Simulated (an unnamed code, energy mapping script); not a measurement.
# Spin model of MnSe from collinear orders, part 2 of 2

Aim: the exchange couplings of MnSe from the energies of a few collinear orders, and the ordering temperature that they give.

PBE with U on Mn d by linear response, ortho-atomic projectors; plane waves, U on orthogonalised atomic orbitals unless named otherwise, collinear spin, no spin–orbit coupling.

So far. Step 11 (Uncompensated ++− start in cell D (6 atoms)): The run ends ferrimagnetic, 34.23 meV a magnetic atom below the parallel order of its cell. Step 12 (Order 9: parallel, cell E of 6 atoms): The run ends ferromagnetic. For each magnetic atom its energy differs from the parallel run of the first cell by -0.08 meV, an error that one common reference would have brought in.

The database entry behind the starting cell differs from later determinations by our own check (about 0.4 % short), so it need not match the best structure at ambient conditions.

### Step 13. Run 10 (uncompensated ++−; cell E, 6 atoms)

This order reverses 6.67 of the 12 neighbours at 3.85 Å, 2.67 of the 6 neighbours at 5.44 Å and 8 of the 24 neighbours at 6.66 Å, counted for an average magnetic atom.

input.yaml reads:

```yaml
crystal:
  lattice:
    - [0.0, -2.72, -2.72]
    - [-5.44, 0.0, 0.0]
    - [2.72, 5.44, -2.72]
  atoms:
    - { symbol: Mn, position: [0.666666667, 0.666666667, 0.333333333], spin: 4.5 }
    - { symbol: Mn, position: [0.333333333, 0.333333333, 0.666666667], spin: 4.5 }
    - { symbol: Mn, position: [0.0, 0.0, 0.0], spin: -4.5 }
    - { symbol: Se, position: [0.666666667, 0.166666667, 0.333333333] }
    - { symbol: Se, position: [0.333333333, 0.833333333, 0.666666667] }
    - { symbol: Se, position: [0.0, 0.5, 0.0] }
magnetization:
  spin_polarized: true
kpoints:
  mp_grid: { grid: [7, 7, 7] }
hamiltonian:
  xc: pbe
  hubbard:
    sites:
      - { species: Mn, l: d, u_eff: 4.25 }
      - { site: 0, l: d, u_eff: 4.25, starting_ns: [{ spin: up, occupation_matrix: mn1_major }, { spin: down, occupation_matrix: mn1_minor }] }
      - { site: 1, l: d, u_eff: 4.25, starting_ns: [{ spin: up, occupation_matrix: mn1_major }, { spin: down, occupation_matrix: mn1_minor }] }
      - { site: 2, l: d, u_eff: 4.25, starting_ns: [{ spin: up, occupation_matrix: mn1_minor }, { spin: down, occupation_matrix: mn1_major }] }
    projectors: ortho-atomic
    occupation_matrices:
      mn1_major:
        matrix:
          - [0.993, 0.0, 0.0, 0.0, 0.0]
          - [0.0, 0.998, 0.0, 0.0, 0.0]
          - [0.0, 0.0, 0.998, 0.0, 0.0]
          - [0.0, 0.0, 0.0, 0.993, 0.0]
          - [0.0, 0.0, 0.0, 0.0, 0.998]
      mn1_minor:
        matrix:
          - [0.107, 0.0, 0.0, 0.0, 0.0]
          - [0.0, 0.023, 0.0, 0.0, 0.0]
          - [0.0, 0.0, 0.023, 0.0, 0.0]
          - [0.0, 0.0, 0.0, 0.107, 0.0]
          - [0.0, 0.0, 0.0, 0.0, 0.023]
scf:
  occupations: { method: fermi_dirac, width: 0.05 }
output:
  eigenvalues: true
```

Launch:

```sh
$ dft run input.yaml --threads 4 --pin off --max-ram 8192MiB --backend cpu --events-out ev --progress --plain --runs-dir out
```

Wall time 21 s (4 threads of Arm Neoverse V1, shared host); peak memory 1.1 GiB; 83 s of CPU time.

The run ends ferrimagnetic, 28.25 meV a magnetic atom below the parallel order of its cell.

### Step 14. From energies to couplings

Each energy difference is a sum of couplings weighted by the pairs that the order reverses. A few near shells are fitted to the differences by least squares. Energies are those extrapolated to zero occupation width, not the free energies F.

The orders side by side; each is measured from the parallel order in the same cell and on the same mesh:

| order | atoms | energy (meV a magnetic atom) | moments (μB) | moments kept as typed | opposed neighbours at 3.85, 5.44, 6.66 Å |
| --- | --- | --- | --- | --- | --- |
| parallel in cell A | 4 | 0.00 | 4.57 | yes | 0, 0, 0 |
| compensated +− in cell A | 4 | -40.51 | 4.48 | yes | 6, 6, 12 |
| parallel in cell B | 4 | 0.00 | 4.57 | yes | 0, 0, 0 |
| compensated +− in cell B | 4 | -12.15 | 4.55 | yes | 8, 0, 16 |
| parallel in cell C | 6 | 0.00 | 4.57 | yes | 0, 0, 0 |
| uncompensated ++− in cell C | 6 | -20.91 | 4.52 to 4.54 | yes | 5.33, 1.33, 16 |
| parallel in cell D | 6 | 0.00 | 4.57 | yes | 0, 0, 0 |
| uncompensated ++− in cell D | 6 | -34.23 | 4.47 to 4.52 | yes | 4, 4, 12 |
| parallel in cell E | 6 | 0.00 | 4.57 | yes | 0, 0, 0 |
| uncompensated ++− in cell E | 6 | -28.25 | 4.48 to 4.53 | yes | 6.67, 2.67, 8 |

Fitted to E = −Σ J e·e over ordered pairs of unit vectors (J > 0 favours parallel moments):

| pair | distance (Å) | neighbours | J (meV) |
| --- | --- | --- | --- |
| Mn–Mn | 3.85 | 12 | -0.335 |
| Mn–Mn | 5.44 | 6 | -2.71 |
| Mn–Mn | 6.66 | 24 | -0.195 |
| Mn–Mn | 7.69 | 12 | -0.465 |

Adding the shell at 8.60 Å gives -0.18, -2.6, -0.17, -0.50 and -0.12 meV and a mean-field temperature of 75.5 K, an exact solve that tests nothing.

The script's first fit left out a shell that the energies need; these couplings, and the temperatures drawn from them, were computed anew from the same energies.

In mean field these couplings order at 82.7 K, at q = (0.50, 0.50, 0.50) in fractions of the conventional cell's reciprocal vectors, and give a Curie–Weiss temperature of -236 K.

### Step 15. Monte Carlo

Mean field ignores fluctuations and overstates the ordering temperature, so the model is also sampled. The heat capacity peaks where order sets in.

Classical unit spins with these couplings on 8×8×4 copies of a cell that holds the lowest order (512 spins), heat-bath sweeps, cooled from random directions, 300 sweeps to settle and 900 measured at each temperature.

| T (K) | order along the lowest pattern | net moment | heat capacity (k_B a spin) |
| --- | --- | --- | --- |
| 9.93 | 0.55 | 0.01 | 1.06 |
| 18.5 | 0.42 | 0.01 | 1.26 |
| 27.0 | 0.40 | 0.01 | 1.16 |
| 35.5 | 0.28 | 0.01 | 1.65 |
| 44.1 | 0.27 | 0.02 | 1.77 |
| 52.6 | 0.17 | 0.02 | 1.13 |
| 56.9 | 0.13 | 0.02 | 0.91 |
| 65.4 | 0.10 | 0.02 | 0.59 |
| 73.9 | 0.08 | 0.02 | 0.45 |
| 82.5 | 0.08 | 0.02 | 0.39 |
| 91.0 | 0.07 | 0.02 | 0.28 |

The smoothed heat capacity peaks at 42.6 K. The order column follows one pattern alone; equivalent domains or another pattern share the rest.

### Step 16. Beside the first set of runs

The first set of orders, under PBE+U (4 eV), took 7.4 min of CPU time summed over its finished orders (seed run apart), these 7.1 min, beside 34 min for the response run.

| quantity | this set | first set |
| --- | --- | --- |
| J at 3.85 Å, meV | -0.335 | -0.395 |
| J at 5.44 Å, meV | -2.71 | -3.03 |
| J at 6.66 Å, meV | -0.195 | -0.206 |
| J at 7.69 Å, meV | -0.465 | -0.495 |
| ordering temperature, mean field, K | 82.7 | 94.6 |
| heat-capacity peak, Monte Carlo, K | 42.6 | 53.1 |

The coupling that led in the first set goes from -3.03 to -2.71 meV.

### Step 17. Results

```
lowest order tried                    : compensated +− in cell A
largest fitted value, Mn–Mn at 5.44 Å : -2.71 meV
ordering temperature, mean field      : 82.7 K
heat-capacity peak, Monte Carlo       : 42.6 K
```

In words: Of the orders tried, MnSe prefers the order “compensated +− in cell A” under PBE+U (4.25 eV, computed), with 6 of 12 neighbours at 3.85 Å, 6 of 6 neighbours at 5.44 Å and 12 of 24 neighbours at 6.66 Å opposed, and the heat capacity of the fitted model peaks near 43 K (Monte Carlo, classical spins). The coupling at 5.44 Å is 0.90 times that of the first set, at 5.5 times the CPU time. The largest fitted coupling is the Mn–Mn pair at 5.44 Å, antiferromagnetic at -2.7 meV, across a ligand at about 180°. The straight metal–ligand–metal path outweighs the right-angled one, the pattern expected of superexchange through one ligand p orbital, which these runs do not test. The orders also reverse pairs at 8.60 Å, which are not fitted, so the fitted values hold their part too. With 5 differences for 4 couplings the fit misses by 1.5 meV at most, a small part of the spread. In the fitted orders moments change by up to 2.2 % against the parallel run of the same cell, so their size stays put. Monte Carlo puts the peak at 0.51 of the mean-field temperature, since mean field leaves out fluctuations. In tests on simple cubic and body-centred models such peaks lay 5 to 6 % under the bulk value. On cooling, the order along the one computed pattern stays at or under 0.55: the model settles in an equivalent domain, a degenerate mixture or another order. The Curie–Weiss temperature is 5.5 times the peak temperature in size, a mark of frustration. The parallel order holds 5 μB a magnetic atom, spin 2.5; the common factor (S+1)/S would raise the classical 42.6 K to 59.6 K, a correction that often overshoots. The classical value and the one scaled by (S+1)/S differ by a factor of 1.4, so closeness of either to the measured temperature is partly a matter of convention.

Calculation against experiment:

| quantity | measured | PBE+U (4.25 eV, computed), Monte Carlo | PBE+U (4.25 eV, computed), Monte Carlo × (S+1)/S |
| --- | --- | --- | --- |
| ordering temperature (spin model) (K) | 130 | 43 (-67.2 %) | 60 (-54.1 %) |

Measured values from arxiv:1410.6562 (2014).

**Verdict.** For the ordering temperature, of the levels listed nearest comes PBE+U (4.25 eV, computed), Monte Carlo × (S+1)/S (-54.1 %, a clear miss) and farthest PBE+U (4.25 eV, computed), Monte Carlo (-67.2 %, a clear miss). A U picked for its result is no test. No cell relaxation is part of this session.

[Logs and program files are shortened in this print: banners, set-up blocks, solver, clock and traceback lines can be left out without a mark of their own.]

[Logs are printed without paths, hosts, clocks, repeated set-up lines and the standing remarks that a program may print on its own settings, such as how far it seeks lower states.]

[Hosts, paths, dates, database ids (printed as entryN), source tags and the programs' standing remarks are cut or masked in the printed files.]

[Where a cell is said to come from a database of computed structures, the database is the Materials Project.]
